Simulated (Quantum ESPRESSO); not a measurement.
## AlP (F-43m): a volume series of phonon spectra

Which modes of AlP drive its thermal expansion?

Experimental results on record:
- heat capacity C_P per formula unit 42 J/mol/K and bulk modulus 86 GPa near room temperature (given in “High-Throughput Prediction of Finite-Temperature Properties using the Quasi-Harmonic Approximation”, 2016, arXiv:1603.06924)

Calculated with Quantum ESPRESSO 7.5; DFT LDA, scalar-relativistic, plane waves, GBRV ultrasoft pseudopotentials.

The database entry behind the starting cell differs from later determinations by our own check (0.1 to 0.3 % short, probably kX units), so it need not match the best structure at ambient conditions.

## (1) The structure

It takes space group F-43m (No. 216, cubic). Conventional cell: a = 5.451 Å, b = 5.451 Å, c = 5.451 Å, α = 90.00°, β = 90.00°, γ = 90.00°. Al has 4 P at 2.36 Å nearest. Nearest to P lie 4 Al at 2.36 Å. Farther neighbours are not listed.

## (2) A first coarse run

A cheap single point shows whether the cell is a metal or an insulator and how far it is from rest; that sets the k-mesh and the occupations of what follows.

File probe.in:

```
 &control
    calculation='scf',
    prefix='x',
    outdir='./tmp',
    pseudo_dir='./pseudo',
    tprnfor=.true.,
    tstress=.true.,
    verbosity='high',
 /
 &system
    ibrav=0,
    nat=2,
    ntyp=2,
    ecutwfc=30.0,
    ecutrho=180.0,
    occupations='smearing',
    smearing='gaussian',
    degauss=0.01,
 /
 &electrons
    conv_thr=1.0d-07,
    mixing_beta=0.7,
    electron_maxstep=100,
 /
ATOMIC_SPECIES
 Al     26.9815  Al.upf
 P      30.9738  P.upf
CELL_PARAMETERS angstrom
     0.000000000    2.725500000    2.725500000
     2.725500000    0.000000000    2.725500000
     2.725500000    2.725500000    0.000000000
ATOMIC_POSITIONS crystal
 Al     0.000000000   0.000000000   0.000000000
 P      0.250000000   0.250000000   0.250000000
K_POINTS automatic
 6 6 6 0 0 0
```

The run is started by

```sh
OMP_NUM_THREADS=1 mpirun -n 8 pw.x -nk 8 -in probe.in > probe.out
```

What it wrote:

```text
Program PWSCF v.7.5

     This program is part of the open-source Quantum ESPRESSO suite
     for quantum simulation of materials; please cite
         "P. Giannozzi et al., J. Phys.:Condens. Matter 21 395502 (2009);
         "P. Giannozzi et al., J. Phys.:Condens. Matter 29 465901 (2017);
         "P. Giannozzi et al., J. Chem. Phys. 152 154105 (2020);
     in publications or presentations arising from this work. More details at

     Message from routine setup:
     using ibrav=0 with symmetry is DISCOURAGED, use correct ibrav instead

     G-vector sticks info
     --------------------
     sticks:   dense  smooth     PW     G-vecs:    dense   smooth      PW
     Sum         661     433    151                11113     5985    1139

     Using Slab Decomposition

     bravais-lattice index     =            0
     lattice parameter (alat)  =       7.2838  a.u.
     unit-cell volume          =     273.2531 (a.u.)^3
     number of atoms/cell      =            2
     number of atomic types    =            2
     number of electrons       =         8.00
     number of Kohn-Sham states=            8
     kinetic-energy cutoff     =      30.0000  Ry
     charge density cutoff     =     180.0000  Ry
     scf convergence threshold =      1.0E-07
     mixing beta               =       0.7000
     number of iterations used =            8  plain     mixing
     Exchange-correlation=  SLA  PZ   NOGX NOGC
                           (   1   1   0   0   0   0   0)

     celldm(1)=   7.283834  celldm(2)=   0.000000  celldm(3)=   0.000000
     celldm(4)=   0.000000  celldm(5)=   0.000000  celldm(6)=   0.000000

     crystal axes: (cart. coord. in units of alat)
               a(1) = (   0.000000   0.707107   0.707107 )
               a(2) = (   0.707107   0.000000   0.707107 )
               a(3) = (   0.707107   0.707107   0.000000 )

     reciprocal axes: (cart. coord. in units 2 pi/alat)
               b(1) = ( -0.707107  0.707107  0.707107 )
               b(2) = (  0.707107 -0.707107  0.707107 )
               b(3) = (  0.707107  0.707107 -0.707107 )

     PseudoPot. # 1 for Al read from file:
     ./pseudo/Al.upf
     Pseudo is Ultrasoft + core correction, Zval =  3.0
     Using radial grid of  893 points,  3 beta functions with:
                l(1) =   0
                l(2) =   1
                l(3) =   2
     Q(r) pseudized with  8 coefficients,  rinner =    0.900   0.900   0.900
                                                       0.900   0.900

     PseudoPot. # 2 for P  read from file:
     ./pseudo/P.upf
     Pseudo is Ultrasoft + core correction, Zval =  5.0
     Using radial grid of  903 points,  6 beta functions with:
                l(1) =   0
                l(2) =   0
                l(3) =   1
                l(4) =   1
                l(5) =   2
                l(6) =   2
     Q(r) pseudized with  8 coefficients,  rinner =    1.300   1.300   1.300
                                                       1.300   1.300

     atomic species   valence    mass     pseudopotential
     Al                3.00    26.98150     Al( 1.00)
     P                 5.00    30.97380     P ( 1.00)

     24 Sym. Ops. (no inversion) found

                                    s                        frac. trans.

      isym =  1     identity

 cryst.   s( 1) = (     1          0          0      )
                  (     0          1          0      )
                  (     0          0          1      )

 cart.    s( 1) = (  1.0000000 -0.0000000  0.0000000 )
                  ( -0.0000000  1.0000000  0.0000000 )
                  ( -0.0000000  0.0000000  1.0000000 )

      isym =  2     180 deg rotation - cart. axis [0,0,1]

 cryst.   s( 2) = (     0          1         -1      )
                  (     1          0         -1      )
                  (     0          0         -1      )

 cart.    s( 2) = ( -1.0000000  0.0000000  0.0000000 )
                  (  0.0000000 -1.0000000  0.0000000 )
                  (  0.0000000 -0.0000000  1.0000000 )

      isym =  3     180 deg rotation - cart. axis [0,1,0]

 cryst.   s( 3) = (     0         -1          1      )
                  (     0         -1          0      )
                  (     1         -1          0      )

 cart.    s( 3) = ( -1.0000000 -0.0000000 -0.0000000 )
                  (  0.0000000  1.0000000 -0.0000000 )
                  (  0.0000000  0.0000000 -1.0000000 )

      isym =  4     180 deg rotation - cart. axis [1,0,0]

 cryst.   s( 4) = (    -1          0          0      )
                  (    -1          0          1      )
                  (    -1          1          0      )

 cart.    s( 4) = (  1.0000000  0.0000000 -0.0000000 )
                  ( -0.0000000 -1.0000000 -0.0000000 )
                  ( -0.0000000 -0.0000000 -1.0000000 )

      isym =  5     120 deg rotation - cart. axis [-1,-1,-1]

 cryst.   s( 5) = (     0          0          1      )
[...]
cart.    s( 5) = (  0.0000000  1.0000000 -0.0000000 )
[...]
isym =  6     120 deg rotation - cart. axis [-1,1,1]

 cryst.   s( 6) = (     1         -1          0      )
[...]
cart.    s( 6) = ( -0.0000000 -1.0000000 -0.0000000 )
[...]
isym =  7     120 deg rotation - cart. axis [1,1,-1]

 cryst.   s( 7) = (    -1          1          0      )
[...]
cart.    s( 7) = ( -0.0000000  1.0000000  0.0000000 )
[...]
isym =  8     120 deg rotation - cart. axis [1,-1,1]

 cryst.   s( 8) = (     0          0         -1      )
[...]
cart.    s( 8) = (  0.0000000 -1.0000000  0.0000000 )
[...]
isym =  9     120 deg rotation - cart. axis [1,1,1]

 cryst.   s( 9) = (     0          1          0      )
[...]
cart.    s( 9) = ( -0.0000000  0.0000000  1.0000000 )
[...]
isym = 10     120 deg rotation - cart. axis [-1,1,-1]

 cryst.   s(10) = (    -1          0          1      )
[...]
cart.    s(10) = (  0.0000000 -0.0000000  1.0000000 )
[...]
isym = 11     120 deg rotation - cart. axis [1,-1,-1]

 cryst.   s(11) = (     1          0         -1      )
[...]
cart.    s(11) = (  0.0000000  0.0000000 -1.0000000 )
[...]
isym = 12     120 deg rotation - cart. axis [-1,-1,1]

 cryst.   s(12) = (     0         -1          0      )
[...]
cart.    s(12) = ( -0.0000000 -0.0000000 -1.0000000 )
[...]
occupation numbers
     1.0000   1.0000   1.0000   1.0000   0.0000   0.0000   0.0000   0.0000

          k = 0.1179 0.1179-0.1179 (   761 PWs)   bands (ev):

    -6.3797   2.9652   4.6321   4.6321   8.3470   9.7701   9.7701  10.4019

     occupation numbers
     1.0000   1.0000   1.0000   1.0000   0.0000   0.0000   0.0000   0.0000

          k = 0.2357 0.2357-0.2357 (   769 PWs)   bands (ev):

    -5.5761   0.4652   4.2519   4.2519   7.7715   9.8286   9.8286  12.6430

     occupation numbers
     1.0000   1.0000   1.0000   1.0000   0.0000   0.0000   0.0000   0.0000

          k =-0.3536-0.3536 0.3536 (   754 PWs)   bands (ev):

    -4.9720  -0.7501   4.0994   4.0994   7.5325   9.6012   9.6013  12.9559

     occupation numbers
     1.0000   1.0000   1.0000   1.0000   0.0000   0.0000   0.0000   0.0000

          k = 0.2357 0.0000-0.0000 (   769 PWs)   bands (ev):

    -6.2762   3.1467   4.1146   4.1146   8.3337   9.4198  10.6422  10.6422

     occupation numbers
     1.0000   1.0000   1.0000   1.0000   0.0000   0.0000   0.0000   0.0000

          k = 0.3536 0.1179-0.1179 (   761 PWs)   bands (ev):

    -5.6253   1.2141   3.5069   3.6778   8.1457   9.7149  10.5387  11.2017

     occupation numbers
     1.0000   1.0000   1.0000   1.0000   0.0000   0.0000   0.0000   0.0000

          k =-0.2357-0.4714 0.4714 (   752 PWs)   bands (ev):

    -4.8512  -0.3875   2.8277   3.6527   8.0646   9.8399  10.7231  12.1606

     occupation numbers
     1.0000   1.0000   1.0000   1.0000   0.0000   0.0000   0.0000   0.0000

          k =-0.1179-0.3536 0.3536 (   767 PWs)   bands (ev):

    -5.0698   0.0176   2.5970   4.0375   8.4882   9.8753  10.4326  12.4657

     occupation numbers
     1.0000   1.0000   1.0000   1.0000   0.0000   0.0000   0.0000   0.0000

          k = 0.0000-0.2357 0.2357 (   767 PWs)   bands (ev):

[...]
occupation numbers
[...]
k = 0.4714 0.0000-0.0000 (   769 PWs)   bands (ev):

[...]
occupation numbers
[...]
k =-0.1179-0.5893 0.5893 (   755 PWs)   bands (ev):

[...]
occupation numbers
[...]
k =-0.0000-0.4714 0.4714 (   740 PWs)   bands (ev):

[...]
occupation numbers
[...]
k =-0.7071 0.0000 0.0000 (   740 PWs)   bands (ev):

    -4.2947  -0.5157   2.7306   2.7306   6.3120   7.1963  15.7614  15.7617

     occupation numbers
     1.0000   1.0000   1.0000   1.0000   0.0000   0.0000   0.0000   0.0000

          k =-0.2357-0.4714 0.7071 (   763 PWs)   bands (ev):

    -4.9377   0.3863   2.1384   3.2463   8.6224   9.5907  10.2546  12.9840

     occupation numbers
     1.0000   1.0000   1.0000   1.0000   0.0000   0.0000   0.0000   0.0000

          k =-0.1179-0.3536 0.5893 (   748 PWs)   bands (ev):

    -4.4621  -0.1971   1.6778   2.8444   8.8244   9.7194  11.6480  12.4189

     occupation numbers
     1.0000   1.0000   1.0000   1.0000   0.0000   0.0000   0.0000   0.0000

          k =-0.7071 0.2357 0.0000 (   750 PWs)   bands (ev):

    -4.2550  -0.2455   1.9033   2.1399   8.0838   9.0624  12.4112  12.7508

     occupation numbers
     1.0000   1.0000   1.0000   1.0000   0.0000   0.0000   0.0000   0.0000

     the Fermi energy is     5.7172 ev

!    total energy              =     -22.29250784 Ry
     estimated scf accuracy    <          8.7E-09 Ry
     smearing contrib. (-TS)   =      -0.00000000 Ry
     internal energy E=F+TS    =     -22.29250784 Ry

     The total energy is F=E-TS. E is the sum of the following terms:
     one-electron contribution =       3.52251730 Ry
     hartree contribution      =       1.83535338 Ry
     xc contribution           =     -10.18166798 Ry
     ewald contribution        =     -17.46871054 Ry

     convergence has been achieved in   6 iterations

     Forces acting on atoms (cartesian axes, Ry/au):

     atom    1 type  1   force =    -0.00000000    0.00000000    0.00000000
     atom    2 type  2   force =     0.00000000   -0.00000000   -0.00000000
     The non-local contrib.  to forces
     atom    1 type  1   force =     0.00000000    0.00000000    0.00000000
     atom    2 type  2   force =     0.00000000    0.00000000    0.00000000
     The ionic contribution  to forces
     atom    1 type  1   force =     0.00000000    0.00000000    0.00000000
     atom    2 type  2   force =    -0.00000000    0.00000000   -0.00000000
     The local contribution  to forces
     atom    1 type  1   force =     0.00000000   -0.00000000   -0.00000000
     atom    2 type  2   force =     0.00000000    0.00000000    0.00000000
     The core correction contribution to forces
     atom    1 type  1   force =    -0.00000000   -0.00000000    0.00000000
     atom    2 type  2   force =     0.00000000    0.00000000    0.00000000
     The Hubbard contrib.    to forces
     atom    1 type  1   force =     0.00000000    0.00000000    0.00000000
     atom    2 type  2   force =     0.00000000    0.00000000    0.00000000
     The SCF correction term to forces
     atom    1 type  1   force =     0.00000000    0.00000000    0.00000000
     atom    2 type  2   force =     0.00000000   -0.00000000    0.00000000

     Total force =     0.000000     Total SCF correction =     0.000000

     Computing stress (Cartesian axis) and pressure

          total   stress  (Ry/bohr**3)                   (kbar)     P=       -8.56
  -0.00005820   0.00000000   0.00000000           -8.56        0.00        0.00
   0.00000000  -0.00005820   0.00000000            0.00       -8.56        0.00
   0.00000000   0.00000000  -0.00005820            0.00        0.00       -8.56

     kinetic stress (kbar)   2420.17      0.00      0.00
                                0.00   2420.17     -0.00
                                0.00     -0.00   2420.17

     local   stress (kbar)   -843.28      0.00      0.00
                                0.00   -843.28      0.00
                                0.00      0.00   -843.28

     nonloc. stress (kbar)   2281.75     -0.00      0.00
                               -0.00   2281.75      0.00
                                0.00      0.00   2281.75

     hartree stress (kbar)    329.35     -0.00     -0.00
                               -0.00    329.35     -0.00
                               -0.00     -0.00    329.35

     exc-cor stress (kbar)   1731.76      0.00      0.00
                                0.00   1731.76      0.00
                                0.00      0.00   1731.76

     corecor stress (kbar)  -2793.57      0.00      0.00
                                0.00  -2793.57      0.00
                                0.00      0.00  -2793.57

     ewald   stress (kbar)  -3134.74      0.00      0.00
                                0.00  -3134.74      0.00
                                0.00      0.00  -3134.74

     hubbard stress (kbar)      0.00      0.00      0.00
                                0.00      0.00      0.00
                                0.00      0.00      0.00

     DFT-D   stress (kbar)      0.00      0.00      0.00
[...]
XDM     stress (kbar)      0.00      0.00      0.00
[...]
dft-nl  stress (kbar)      0.00      0.00      0.00
                                0.00      0.00      0.00
                                0.00      0.00      0.00

     TS-vdW  stress (kbar)      0.00      0.00      0.00
                                0.00      0.00      0.00
                                0.00      0.00      0.00

     MDB     stress (kbar)      0.00      0.00      0.00
                                0.00      0.00      0.00
                                0.00      0.00      0.00

     3D-RISM stress (kbar)      0.00      0.00      0.00
                                0.00      0.00      0.00
                                0.00      0.00      0.00

     Writing all to output data dir ./tmp/x.save/ :
     XML data file, charge density, pseudopotentials, collected wavefunctions

   JOB DONE.
```

Elapsed: 1.2 s, on 8 MPI ranks of Arm Neoverse V1, shared host; 8.6 s of CPU time.

Numbers from this step:

| Quantity | Value |
| --- | --- |
| volume per atom | 20.25 Å³ |
| pressure | -0.8560 GPa |
| gap on the k-mesh | 1.430 eV |

The start is under -0.86 GPa at this level and looks like an insulator or semiconductor on this mesh.

(Part 1 of 8 ends here.)

[Logs are printed without paths, hosts, clocks, repeated set-up lines and the standing remarks that a program may print on its own settings, such as how far it seeks lower states.]

[Hosts, paths, dates, database ids (printed as entryN), source tags and the programs' standing remarks are cut or masked in the printed files.]

[A step with changed settings may run another functional than the one named; its input shows which.]

[Of the runs on displaced cells, only some may be shown.]
